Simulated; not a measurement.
**A convergence test on Bi2Te2Se (R-3m): k mesh of the density**

Wanted: the cheapest k mesh of the density that holds the r2SCAN gap of Bi2Te2Se (R-3m).

Calculated with an electronic-structure code; DFT, r2SCAN, plane waves, PAW.

## 1. The starting structure

Symmetry: R-3m, No. 166, trigonal system. The conventional cell has a = 4.293 Å, b = 4.293 Å, c = 29.995 Å, α = 90.00°, β = 90.00°, γ = 120.00°. Nearest to Bi lie 3 Te at 3.03 Å and 3 Se at 3.08 Å. Nearest to Te lie 3 Bi at 3.03 Å. Nearest to Se lie 6 Bi at 3.08 Å. Farther neighbours and most contacts between anions are not listed.

Geometry: measured lattice cell, ions relaxed with r2SCAN; the structure entry is the Materials Project's. The runs that relaxed it are not among those shown. Spin-orbit coupling is left out unless a step names it. The default PAW set here is soft_2. Its files were made with PBE.

## 2. k mesh of the density: 2×2×2

Input file input.yaml:

```yaml
crystal:
  lattice:
    - [2.1467, 1.239398, 9.998467]
    - [-2.1467, 1.239398, 9.998467]
    - [0.0, -2.478796, 9.998467]
  atoms:
    - { symbol: Bi, position: [0.6057406909, 0.6057406909, 0.6057406909] }
    - { symbol: Bi, position: [0.3942593091, 0.3942593091, 0.3942593091] }
    - { symbol: Te, position: [0.214151186, 0.214151186, 0.214151186] }
    - { symbol: Te, position: [0.785848814, 0.785848814, 0.785848814] }
    - { symbol: Se, position: [0.0, 0.0, 0.0] }
kpoints:
  mp_grid: { grid: [2, 2, 2] }
  band_path:
    path:
      - [0.0, 0.0, 0.0]
      - [0.5, 0.5, 0.5]
      - [0.82308946, 0.17691054, 0.5]
      - [0.49999998, -0.1769105, 0.17691052]
      - [0.49999999, 2.0e-08, -1.0e-08]
      - [0.33845524, -0.33845524, 0.0]
      - [0.66154472, 2.0e-08, 0.33845526]
      - [0.49999998, 1.0e-08, 0.50000001]
    npoints: 1
hamiltonian:
  xc: r2scan
scf:
  occupations: { method: fixed }
  n_extra_bands: 5
output:
  eigenvalues: true
  forces: true
  stress: true
```

On the command line:

```bash
$ dft run input.yaml --threads 3 --pin off --max-ram 92160MiB --backend cuda --events-out ev --progress --plain --runs-dir out --devices 1 --max-vram 13GiB
```

Numbers of over 12 decimals in the logs are rounded to 6 here.

What it wrote:

```text
basis.fft_grid_basis auto: the FFT boxes are laid along the combinations [[1, 0, -1], [0, 1, -1], [0, 0, 1]] of the cell's own vectors, 4.293, 4.293 and 10.301 Å long. The dense box has 32×32×80 points. Along the cell's own vectors, as sized, it would have 80×80×80, 6.25 times as many. Of the 12 symmetry operations that the crystal satisfies within crystal.symmetry.tolerance (time reversal apart; of a slab, those tha [...]
scf.n_extra_bands = 5 over 39 filled bands (N_el = 78.0): the run solves 44 bands
GPUs: using 1 of 1 available (devices: 1).
Engine: dft, x86_64-unknown-linux-gnu
Pseudopotentials: kind: paw
Pseudopotential: Bi, paw, valence charge 15, recommended cutoff 500 eV (meta_gga), Bi.paw
Pseudopotential: Te, paw, valence charge 16, recommended cutoff 500 eV (meta_gga), Te.paw
Pseudopotential: Se, paw, valence charge 16, recommended cutoff 500 eV (meta_gga), Se.paw
Functional definition: r2SCAN
  parameter k0 = 0.174
  parameter k1 = 0.065
  parameter a1 = 4.9479
  exchange = r2scan_x(k0 = k0, k1 = k1, a1 = a1)
  correlation = r2scan_c
concurrent solve slots: 2 of 3 are kept, ahead of what memory takes: no pass of the eigensolver takes more rounds on 2
device memory: the entry about to start is reckoned to put 2.9 GiB on a device that reports 39.1 GiB free (of which the cap on the GPU budget leaves the run 13.0 GiB)
GPU FFT provider: cuFFT
GPU libraries: cuBLAS 13.8.2, cuFFT 12.4.0, cuSOLVER 12.3.4
Crystal: 5 atoms, lattice volume = 159.612 Å³
Basis set: ecut = 500 eV, 4069 PW (Γ), FFT grids on a1−a3, a2−a3, a3, exchange–correlation on 128×128×320 points (64 copies of the dense FFT grid, shifted against one another)
Bands: 44, of which v1, the nominal top of the filled ones, is band 39 counted from 1 (38 counted from 0)
Symmetry: 12 space group operations
Space group: R-3m (ITA 166), of the structure as read, at distance tolerance 5.4e-5 Å
k-points: 4 of 8
Non-local potential: Bi, projectors of the file, l = 0: 2, l = 1: 2, l = 2: 2, l = 3: 2
Non-local potential: Te, projectors of the file, l = 0: 2, l = 1: 2, l = 2: 2, l = 3: 2
Non-local potential: Se, projectors of the file, l = 0: 2, l = 1: 2, l = 2: 3, l = 3: 1
PAW form: soft (Blöchl's): semilocal exchange-correlation on the pseudo side does not see the compensation charge
PAW frozen core: Bi, regenerated for the run's functional (the file was generated under x = pbe(κ = 0.804, μ = 0.219515), c = pbe(β = 0.066725))
PAW frozen core: Te, regenerated for the run's functional (the file was generated under x = pbe(κ = 0.804, μ = 0.219515), c = pbe(β = 0.066725))
PAW frozen core: Se, regenerated for the run's functional (the file was generated under x = pbe(κ = 0.804, μ = 0.219515), c = pbe(β = 0.066725))
PAW one-centre angular grid: Bi, 590 points (default); XC on 160 Gauss nodes
PAW one-centre angular grid: Te, 590 points (default); XC on 160 Gauss nodes
PAW one-centre angular grid: Se, 590 points (default); XC on 160 Gauss nodes
Initial density: superposition of atomic densities (neutral atoms: chi_scale 0, normalization atom), corrected by the library's trained network
Initial wavefunctions: pseudopotential atomic-orbital guess
GPU buffer pool allocated for 81920 grid points (all kernels)
GPU transforms: local potential: pruned to the plane-wave sphere, on 32×32×75; band sums: pruned to the plane-wave sphere, on 32×32×80
Functional: x = r2scan, c = r2scan; τ floored in thin density (d = 2e-4 eV/Å³)
SCF iter   1: F=—  HF=-44290.380751 eV  |F-HF|=—  |Δ(HF+E_count)|=         —  Δρ=5.43e-3  dr2=7.82e-2  dr2_τ=9.66e-3  ethr=1.77e-3  ⟨swp⟩=5.0  Hψ=605  notcnv=0  defer=10
preconditioner: auto → Resta (q_TF=auto, 2.421 Å⁻¹)  ε∞=4.7  [insulator: Δε(μ)=0.334 eV  Ē_g=8.079 eV  n_scr=42 (ndim 8)  ℏωp=15.6 eV  f_vac=0.019  ε∞_Penn≈4.7]
SCF iter   2: F=—  HF=-44290.402385 eV  |F-HF|=—  |Δ(HF+E_count)|=   2.16e-2  Δρ=3.18e-3  dr2=2.33e-2  dr2_τ=4.09e-4  ethr=1.00e-4  ⟨swp⟩=2.2  Hψ=269  notcnv=0  defer=10
SCF iter   3: F=—  HF=-44290.403852 eV  |F-HF|=—  |Δ(HF+E_count)|=   1.47e-3  Δρ=1.08e-3  dr2=7.91e-3  dr2_τ=1.25e-4  ethr=2.98e-5  ⟨swp⟩=3.0  Hψ=348  notcnv=0  defer=10
SCF iter   4: F=—  HF=-44290.403519 eV  |F-HF|=—  |Δ(HF+E_count)|=   3.33e-4  Δρ=4.50e-4  dr2=4.91e-4  dr2_τ=9.38e-6  ethr=1.01e-5  ⟨swp⟩=3.0  Hψ=220  notcnv=0  defer=10
SCF iter   5: F=—  HF=-44290.403684 eV  |F-HF|=—  |Δ(HF+E_count)|=   1.65e-4  Δρ=1.58e-4  dr2=1.12e-4  dr2_τ=7.83e-7  ethr=6.29e-7  ⟨swp⟩=2.0  Hψ=332  notcnv=0  defer=10
SCF iter   6: F=—  HF=-44290.403552 eV  |F-HF|=—  |Δ(HF+E_count)|=   1.32e-4  Δρ=4.51e-5  dr2=4.49e-6  dr2_τ=8.36e-8  ethr=1.44e-7  ⟨swp⟩=2.0  Hψ=209  notcnv=0  defer=7
SCF iter   7: F=—  HF=-44290.403787 eV  |F-HF|=—  |Δ(HF+E_count)|=   2.35e-4  Δρ=1.61e-5  dr2=5.34e-7  dr2_τ=1.49e-8  ethr=5.75e-9  ⟨swp⟩=2.0  Hψ=324  notcnv=0  defer=4
SCF iter   8: F=-44290.403787 eV  HF=-44290.403787 eV  |F-HF|=4.22e-8  |Δ(HF+E_count)|=   6.64e-9  Δρ=5.80e-6  dr2=5.36e-8  dr2_τ=1.04e-9  ethr=1.28e-10  ⟨swp⟩=11.8  Hψ=937  notcnv=0
SCF 1 converged in 8 iterations: F = -44290.403787 eV  dr2 = 5.36e-8
[...]
device memory: the entry about to start is reckoned to put 2.2 GiB on a device that reports 37.7 GiB free (of which the cap on the GPU budget leaves the run 13.0 GiB)
NSCF: frozen V_eff on 8 k-points
SCF converged after 8 iterations
Free energy (F): -44290.403787 eV
Harris-Foulkes:  -44290.403787 eV  (|F-HF|=4.22e-8)
Internal energy: -44290.403787 eV  (E = F + TS)
E sigma→0 (E₀):  -44290.403787 eV
Fermi energy:    9.226832 eV
--- Per-component energies (eV) ---
  E_band       = -1154.768155
  E_kinetic    = 1083.386219
  E_local      = -8301.658192  (includes V_loc(G=0)·N_el)
  E_nonlocal   = -90.028044
  E_hartree    = 3962.102662
  E_xc         = -612.808079
  E_vxc        = -644.683640  (∫ρ·V_xc dr)
  E_paw        = -32674.030439  (= ΣΔE_a)
  E_vpaw       = -1166.197677  (= ΣTr[D̂ρ^β])
  E_aug_tail   = -0.000829  (compensation charges beyond the density's cutoff)
  E_vtau       = 40.208958  (kinetic-family band-sum trace: ∫τ·v_τ [+ j·A + Jᵃ·Aᵃ] dr)
  E_ewald      = -7657.923121
  E_core_change = 0.556035  (= ΣΔE_core)
  E_smearing   = -0.000000  (= −TS)
  E_closure    = 0.000000  (closes the sum)
  Σ components = -44290.403787   (vs F -44290.403787, Δ=0.00e0)
--- Forces (eV/Å), atoms counted from 1 ---
  atom   1  Bi    -0.00000000     0.00000000    -0.00340132
  atom   2  Bi    -0.00000000    -0.00000000     0.00340132
  atom   3  Te     0.00000000    -0.00000000     0.62260933
  atom   4  Te     0.00000000     0.00000000    -0.62260933
  atom   5  Se     0.00000000     0.00000000     0.00000000
  max |Σ_I F_I| component: 1.85e-17 eV/Å
--- Stress (GPa, compression-positive) ---
        6.305040       0.000000       0.000000
        0.000000       6.305040      -0.000000
        0.000000      -0.000000      -0.160546
  P = ⅓ Tr σ = 4.1498 GPa (41.498 kbar)
--- Band table (eV) ---
  k-point 0: bands = [... 35 lower, 7.6037, 8.1549, 8.1549, 9.2268, 9.5802, 10.2318, 10.2318, 11.4074, ... 1 higher]
  k-point 1: bands = [... 35 lower, 6.3439, 6.8565, 7.9907, 8.5680, 10.1339, 10.8075, 12.2874, 12.4014, ... 1 higher]
  k-point 2: bands = [... 35 lower, 7.1959, 7.2246, 7.4723, 8.1146, 10.6022, 11.0097, 11.6347, 12.2032, ... 1 higher]
  k-point 3: bands = [... 35 lower, 7.8135, 7.8812, 7.8812, 8.5949, 10.1525, 10.5887, 10.5887, 11.2586, ... 1 higher]
```

The job ended after 9.7 s (1 × NVIDIA H100 80GB HBM3 (shared by 6 runs) with 3 threads of AMD EPYC 7R13 (Zen 3), shared host; peak memory 1.2 GiB; 7.6 s of CPU time).

In the SCF lines HF is the Harris–Foulkes energy and dr2 the Hartree energy of the density residual, in eV; the loop may stop once dr2 is under the threshold and the program's other checks hold. Hψ counts applications of the Hamiltonian.

Numbers from this step:

| Item | Value |
| --- | --- |
| pressure | 4.150 GPa |
| gap | 0.3534 eV |
| valence top at | Γ |
| conduction bottom at | Γ |
| least direct gap | 0.3534 eV |

The gap is direct, at Γ.

## 3. k mesh of the density: 4×4×4

input.yaml: that of step 2 with these lines changed.

```diff
@@ -12,3 +12,3 @@
 kpoints:
-  mp_grid: { grid: [2, 2, 2] }
+  mp_grid: { grid: [4, 4, 4] }
   band_path:
@@ -33 +33,5 @@
   stress: true
+  write_density: true
+  write_potential: true
+  elf: true
+  volumetric_format: npy
```

What it wrote:

```text
[...]
GPUs: using 1 of 1 available (devices: 1).
[...]
GPU FFT provider: cuFFT
GPU libraries: cuBLAS 13.8.2, cuFFT 12.4.0, cuSOLVER 12.3.4
Crystal: 5 atoms, lattice volume = 159.612 Å³
Basis set: ecut = 500 eV, 4069 PW (Γ), FFT grids on a1−a2, a2, −a2+a3, exchange–correlation on 128×320×128 points (64 copies of the dense FFT grid, shifted against one another)
[...]
k-point 0: bands = [... 35 lower, 7.5587, 8.1037, 8.1037, 9.1752, 9.5345, 10.1946, 10.1946, 11.3530, ... 1 higher]
  k-point 1: bands = [... 35 lower, 7.1790, 7.9182, 8.0435, 8.4971, 10.3195, 11.0823, 11.2785, 11.9115, ... 1 higher]
  k-point 2: bands = [... 35 lower, 6.2986, 6.8195, 7.9340, 8.5128, 10.0972, 10.7796, 12.2457, 12.3654, ... 1 higher]
  k-point 12: bands = [... 35 lower, 7.7672, 7.8321, 7.8321, 8.5623, 10.0849, 10.5476, 10.5476, 11.2174, ... 1 higher]
[key lines of the parts left out:]
SCF converged after 7 iterations
Free energy (F): -44291.531877 eV
Fermi energy:    9.175160 eV
P = ⅓ Tr σ = 1.9044 GPa (19.044 kbar)
```

Run time: 11 s. Hardware: 1 × NVIDIA H100 80GB HBM3 (shared by 6 runs) with 3 threads; peak memory 1.3 GiB.

Numbers from this step:

```yaml
pressure: 1.904 GPa
gap: 0.3593 eV
valence_top_at: Γ
conduction_bottom_at: Γ
least_direct_gap: 0.3593 eV
```

The gap is 0.359 eV, +0.006 eV from the run before at this level.

## 4. k mesh of the density: 6×6×6 (the default)

input.yaml, the sections that differ from step 3:

```yaml
kpoints:
  mp_grid: { grid: [6, 6, 6] }
  band_path:
    path:
      - [[0.0, 0.0, 0.0], [0.5, 0.5, 0.5], [0.82308946, 0.17691054, 0.5]]
      - [[0.49999998, -0.1769105, 0.17691052], [0.49999999, 2.0e-08, -1.0e-08], [0.0, 0.0, 0.0], [0.33845524, -0.33845524, 0.0]]
      - [[0.66154472, 2.0e-08, 0.33845526], [0.49999998, 1.0e-08, 0.50000001], [0.0, 0.0, 0.0]]
    npoints: 10
scf:
  occupations: { method: fermi_dirac, width: 0.02 }
  n_extra_bands: 5
# crystal, hamiltonian, output: as in step 3
```

What it wrote:

```text
[...]
GPUs: using 1 of 1 available (devices: 1).
[...]
GPU FFT provider: cuFFT
GPU libraries: cuBLAS 13.8.2, cuFFT 12.4.0, cuSOLVER 12.3.4
Crystal: 5 atoms, lattice volume = 159.612 Å³
Basis set: ecut = 500 eV, 4069 PW (Γ), FFT grids on a1−a2, a2, −a2+a3, exchange–correlation on 128×320×128 points (64 copies of the dense FFT grid, shifted against one another)
[...]
k-point 0: bands = [... 35 lower, 7.5568, 8.1019, 8.1019, 9.1740, 9.5316, 10.1942, 10.1942, 11.3513, ... 1 higher]
  k-point 1: bands = [... 35 lower, 7.7767, 7.8411, 8.0696, 8.3620, 10.5013, 10.9787, 11.0648, 11.5171, ... 1 higher]
  k-point 2: bands = [... 35 lower, 6.5909, 7.6723, 7.9402, 8.4682, 10.2745, 10.9480, 11.4900, 12.1919, ... 1 higher]
  k-point 31: bands = [... 35 lower, 7.7648, 7.8311, 7.8311, 8.5622, 10.0804, 10.5469, 10.5469, 11.2169, ... 1 higher]
[key lines of the parts left out:]
SCF converged after 8 iterations
Free energy (F): -44291.533199 eV
Fermi energy:    9.352792 eV
P = ⅓ Tr σ = 1.9185 GPa (19.185 kbar)
```

The job ended after 22 s (1 × NVIDIA H100 80GB HBM3 (shared by 6 runs) with 3 threads; peak memory 1.3 GiB; 27 s of CPU time).

This step gave:

```yaml
pressure: 1.918 GPa
gap: 0.3576 eV
valence_top_at: Γ
conduction_bottom_at: Γ
least_direct_gap: 0.3576 eV
```

The gap is 0.358 eV, −0.002 eV from the run before at this level.

## 5. k mesh of the density: 10×10×10

input.yaml, the sections that differ from step 4:

```yaml
kpoints:
  mp_grid: { grid: [10, 10, 10] }
  band_path:
    path:
      - [0.0, 0.0, 0.0]
      - [0.5, 0.5, 0.5]
      - [0.82308946, 0.17691054, 0.5]
      - [0.49999998, -0.1769105, 0.17691052]
      - [0.49999999, 2.0e-08, -1.0e-08]
      - [0.33845524, -0.33845524, 0.0]
      - [0.66154472, 2.0e-08, 0.33845526]
      - [0.49999998, 1.0e-08, 0.50000001]
    npoints: 1
scf:
  occupations: { method: fixed }
  n_extra_bands: 5
output:
  eigenvalues: true
  forces: true
  stress: true
# crystal, hamiltonian: as in step 4
```

What it wrote:

```text
[...]
GPUs: using 1 of 1 available (devices: 1).
[...]
GPU FFT provider: cuFFT
GPU libraries: cuBLAS 13.8.2, cuFFT 12.4.0, cuSOLVER 12.3.4
Crystal: 5 atoms, lattice volume = 159.612 Å³
Basis set: ecut = 500 eV, 4069 PW (Γ), FFT grids on a1−a3, a2−a3, a3, exchange–correlation on 128×128×320 points (64 copies of the dense FFT grid, shifted against one another)
[...]
k-point 0: bands = [... 35 lower, 7.5574, 8.1023, 8.1023, 9.1755, 9.5313, 10.1947, 10.1947, 11.3514, ... 1 higher]
  k-point 1: bands = [... 35 lower, 7.6603, 7.8240, 8.0276, 8.5372, 10.2287, 10.5788, 10.9065, 11.3607, ... 1 higher]
  k-point 2: bands = [... 35 lower, 7.5695, 7.8793, 8.0607, 8.4659, 10.4127, 11.0824, 11.1855, 11.6534, ... 1 higher]
  k-point 115: bands = [... 35 lower, 7.7653, 7.8316, 7.8316, 8.5627, 10.0814, 10.5473, 10.5473, 11.2165, ... 1 higher]
[key lines of the parts left out:]
SCF converged after 7 iterations
Free energy (F): -44291.529679 eV
Fermi energy:    9.175546 eV
P = ⅓ Tr σ = 1.9424 GPa (19.424 kbar)
```

The job ended after 39 s (1 × NVIDIA H100 80GB HBM3 (shared by 6 runs) with 3 threads; peak memory 1.2 GiB; 79 s of CPU time).

Numbers from this step:

| Property | Result |
| --- | --- |
| pressure | 1.942 GPa |
| gap | 0.3558 eV |
| valence top at | Γ |
| conduction bottom at | Γ |
| least direct gap | 0.3558 eV |

The gap is 0.356 eV, −0.002 eV from the run before at this level.

## 6. The series

Differences are against the last row; a negative gap means that bands overlap, and a run with a band path holds that path's time. Times are wall times on 1 × NVIDIA H100 80GB HBM3 (shared by 6 runs) with 3 threads of AMD EPYC 7R13 (Zen 3), shared host, good to a factor of about two.

| k mesh of the density | gap (eV) | direct gap (eV) | gap error (eV) | energy error (meV/atom) | irreducible k | time |
| --- | --- | --- | --- | --- | --- | --- |
| 2×2×2 | 0.353 | 0.353 | −0.002 | +225.2 | 4 | 9.7 s |
| 4×4×4 | 0.359 | 0.359 | +0.004 | −0.4 | 13 | 11 s |
| 6×6×6 | 0.358 | 0.358 | +0.002 | −0.7 | 32 | 22 s |
| 10×10×10 | 0.356 | 0.356 | +0.000 | +0.0 | 116 | 39 s |

## 7. Results

```json
{
  "2×2×2": "0.353 eV",
  "4×4×4": "0.359 eV",
  "6×6×6": "0.358 eV",
  "10×10×10": "0.356 eV"
}
```

In words: The gap holds to 0.02 eV from 2×2×2 on, the cheapest setting tried. At 2×2×2 the gap is off by −0.002 eV and the energy by +225 meV/atom. The gap is read over the mesh and added points near the edges, so meshes differ mainly through the density and, for a hybrid, the exchange operator.

[Paths, hosts, dates, memory and timing lines, banners, echoed tables and standing remarks are left out of the program output.]

[Logs are printed without paths, hosts, clocks, repeated set-up lines and the standing remarks that a program may print on its own settings, such as how far it seeks lower states.]

[Runs of the session that timed out or met a known fault of the program may be left out.]

[Cells called generated may have been cut or substituted from an entry of the Crystallography Open Database or the Materials Project.]

[Hosts, paths, dates, database ids (printed as entryN), source tags and the programs' standing remarks are cut or masked in the printed files.]
